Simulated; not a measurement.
**Collinear magnetic orders of Fe2As**

Wanted: the moments of Fe2As and the energy of each order that was tried.

Method: PBEsol; plane-wave spin-polarised DFT, collinear, default PAW files, self-consistent single point.

This is a report of a sequence of runs, with most program output left out.

The database entry behind the starting cell is an old determination (1935), so it need not match the best structure at ambient conditions.

In doubt: warnings of the run leave room for a lower electronic state (steps 3, 4, 5), so energies may not be the lowest and differences between runs may mislead.

## (1) Starting point

It takes space group P4/nmm (No. 129, tetragonal). Conventional cell: a = 3.627 Å, b = 3.627 Å, c = 5.973 Å, α = 90.00°, β = 90.00°, γ = 90.00°. Nearest to Fe lie 4 As at 2.41 Å and 8 Fe at 2.56 to 2.68 Å. Nearest to Fe lie 5 As at 2.42 to 2.59 Å and 4 Fe at 2.68 Å. Nearest to As lie 9 Fe at 2.41 to 2.59 Å. Farther neighbours are not listed.

## (2) Start 1: ferro ++++

The first start has every moment pointing the same way.

input.yaml

```yaml
crystal:
  lattice:
    - [3.627, 0.0, 0.0]
    - [0.0, 3.627, 0.0]
    - [0.0, 0.0, 5.973]
  atoms:
    - { symbol: Fe, position: [0.0, 0.0, 0.0], spin: 2.8 }
    - { symbol: Fe, position: [0.5, 0.5, 0.0], spin: 2.8 }
    - { symbol: Fe, position: [0.0, 0.5, 0.33], spin: 2.8 }
    - { symbol: Fe, position: [0.5, 0.0, 0.67], spin: 2.8 }
    - { symbol: As, position: [0.0, 0.5, 0.735] }
    - { symbol: As, position: [0.5, 0.0, 0.265] }
magnetization:
  spin_polarized: true
kpoints:
  mp_grid: { grid: [10, 10, 6] }
hamiltonian:
  xc: pbesol
scf:
  occupations: { method: fermi_dirac, width: 0.15 }
checkpoint:
  write: ground.run
  compress: false
  write_wavefunctions: false
  write_every: 100000
```

Run with:

```console
> dft run input.yaml --threads 4 --pin off --max-ram 8192MiB --backend cpu --events-out ev --progress --plain --runs-dir out
```

Elapsed: 30 s, on 4 threads of Arm Neoverse V1, shared host; peak memory 0.91 GiB.

Site moment by atom:

```
atom  site moment (μB)
 Fe1              1.11
 Fe2              1.11
 Fe3              2.28
 Fe4              2.28
 As5             -0.05
 As6             -0.05
```

The run ends ferromagnetic, with moments up to 2.28 μB.

## (3) Run 2 (antiferro +−+−)

Opposed moments come next; the k mesh has the same density, so that energies compare.

input.yaml, the sections that differ from step 2:

```yaml
crystal:
  lattice:
    - [3.627, 0.0, 0.0]
    - [0.0, 3.627, 0.0]
    - [0.0, 0.0, 5.973]
  atoms:
    - { symbol: Fe, position: [0.0, 0.0, 0.0], spin: 2.8 }
    - { symbol: Fe, position: [0.5, 0.5, 0.0], spin: -2.8 }
    - { symbol: Fe, position: [0.0, 0.5, 0.33], spin: 2.8 }
    - { symbol: Fe, position: [0.5, 0.0, 0.67], spin: -2.8 }
    - { symbol: As, position: [0.0, 0.5, 0.735] }
    - { symbol: As, position: [0.5, 0.0, 0.265] }
# magnetization, kpoints, hamiltonian, scf, checkpoint: as in step 2
```

Wall time 3.6 min (4 threads); peak memory 1.3 GiB; 14 min of CPU time.

Site moment by atom:

```
atom  site moment (μB)
 Fe1              1.11
 Fe2              1.11
 Fe3              2.28
 Fe4              2.28
 As5             -0.05
 As6             -0.05
```

The run ends ferromagnetic, with moments up to 2.28 μB; some typed moments turned over.

## (4) Order 3, typed as antiferro q=(0,0,1/2) +−+−+−+−

Wavevectors q are in fractions of the reciprocal vectors of the first cell as typed.

This order needs a doubled cell of 12 atoms.

input.yaml, the sections that differ from step 3:

```yaml
crystal:
  lattice:
    - [3.627, 0.0, 0.0]
    - [0.0, 3.627, 0.0]
    - [0.0, 0.0, 11.946]
  atoms:
    - { symbol: Fe, position: [0.0, 0.0, 0.0], spin: 2.8 }
    - { symbol: Fe, position: [0.0, 0.0, 0.5], spin: -2.8 }
    - { symbol: Fe, position: [0.5, 0.5, 0.0], spin: 2.8 }
    - { symbol: Fe, position: [0.5, 0.5, 0.5], spin: -2.8 }
    - { symbol: Fe, position: [0.0, 0.5, 0.165], spin: 2.8 }
    - { symbol: Fe, position: [0.0, 0.5, 0.665], spin: -2.8 }
    - { symbol: Fe, position: [0.5, 0.0, 0.335], spin: 2.8 }
    - { symbol: Fe, position: [0.5, 0.0, 0.835], spin: -2.8 }
    - { symbol: As, position: [0.0, 0.5, 0.3675] }
    - { symbol: As, position: [0.0, 0.5, 0.8675] }
    - { symbol: As, position: [0.5, 0.0, 0.1325] }
    - { symbol: As, position: [0.5, 0.0, 0.6325] }
kpoints:
  mp_grid: { grid: [10, 10, 3] }
# magnetization, hamiltonian, scf, checkpoint: as in step 3
```

Run time: 84 s. Hardware: 4 threads; peak memory 1.5 GiB.

Site moment by atom:

```
atom  site moment (μB)
 Fe1              1.29
 Fe2             -1.29
 Fe3              1.29
 Fe4             -1.29
 Fe5              2.43
 Fe6             -2.43
 Fe7              2.09
 Fe8             -2.09
 As9              0.01
As10             -0.01
As11             -0.04
As12              0.04
```

The run ends antiferromagnetic, with moments up to 2.43 μB, 37.0 meV an atom above the first run in free energy.

## (5) Run 4 (antiferro q=(0,0,1/2) +−−++−+−)

A self-consistent run from these starting moments shows which magnetic state they lead to.

The cell is doubled to 12 atoms to hold this order.

Edit input.yaml of step 4 so:

```diff
@@ -8,4 +8,4 @@
     - { symbol: Fe, position: [0.0, 0.0, 0.5], spin: -2.8 }
-    - { symbol: Fe, position: [0.5, 0.5, 0.0], spin: 2.8 }
-    - { symbol: Fe, position: [0.5, 0.5, 0.5], spin: -2.8 }
+    - { symbol: Fe, position: [0.5, 0.5, 0.0], spin: -2.8 }
+    - { symbol: Fe, position: [0.5, 0.5, 0.5], spin: 2.8 }
     - { symbol: Fe, position: [0.0, 0.5, 0.165], spin: 2.8 }
```

Wall time 4.9 min (4 threads); peak memory 3.1 GiB; 19 min of CPU time.

The run ends antiferromagnetic, with moments up to 2.23 μB; some typed moments turned over, 7.51 meV an atom below the first run in free energy.

## (6) The states side by side

Lowest of the starts tried; no proof of the ground state; «order kept» is no where a typed moment turned over or fell under 0.15 μB. Ranking, by row:

```
                   typed order        final state  order kept  energy over the lowest (meV an atom)  energy (meV a magnetic atom)  largest moment (μB)  net moment (μB a cell)  atoms
antiferro q=(0,0,1/2) +--++-+-  antiferromagnetic          no                                     0                             0                2.232                       0     12
                antiferro +-+-      ferromagnetic          no                                 7.512                         11.27                2.282                   6.667      6
                    ferro ++++      ferromagnetic         yes                                 7.512                         11.27                2.282                   6.667      6
antiferro q=(0,0,1/2) +-+-+-+-  antiferromagnetic         yes                                 44.48                         66.72                2.429                       0     12
```

## (7) What came out

```yaml
lowest_state_found: antiferromagnetic (typed antiferro q=(0,0,1/2) +−−++−+−)
largest_site_moment_in_that_state: 2.23 μB
net_moment_a_cell_in_that_state: 0 μB
next_state: ferromagnetic, 11.3 meV a magnetic atom higher
```

Of the runs that finished, the antiferromagnetic state from the start «antiferro q=(0,0,1/2) +−−++−+−» lies lowest, with moments up to 2.23 μB, 11 meV a magnetic atom below the next, a ferromagnetic state. 2 of 4 starts lost or turned typed moments, so their energies belong to the state reached, not the one typed.

To bear in mind: Only free energies at a smearing of 0.15 eV are compared; with states at the Fermi level the differences shift at zero width. Only the starts of this study were tried, which is no proof of the ground state: further patterns and wavevectors are not in the ranking. The cell is a database entry; whether it is the phase that this substance takes at low temperature was not checked, so the results belong to this structure alone.

[Logs and program files are shortened in this print: banners, set-up blocks, solver, clock and traceback lines can be left out without a mark of their own.]

[Logs are printed without paths, hosts, clocks, repeated set-up lines and the standing remarks that a program may print on its own settings, such as how far it seeks lower states.]

[Hosts, paths, dates, database ids (printed as entryN), source tags and the programs' standing remarks are cut or masked in the printed files.]

[Where a cell is said to come from a database of computed structures, the database is the Materials Project.]
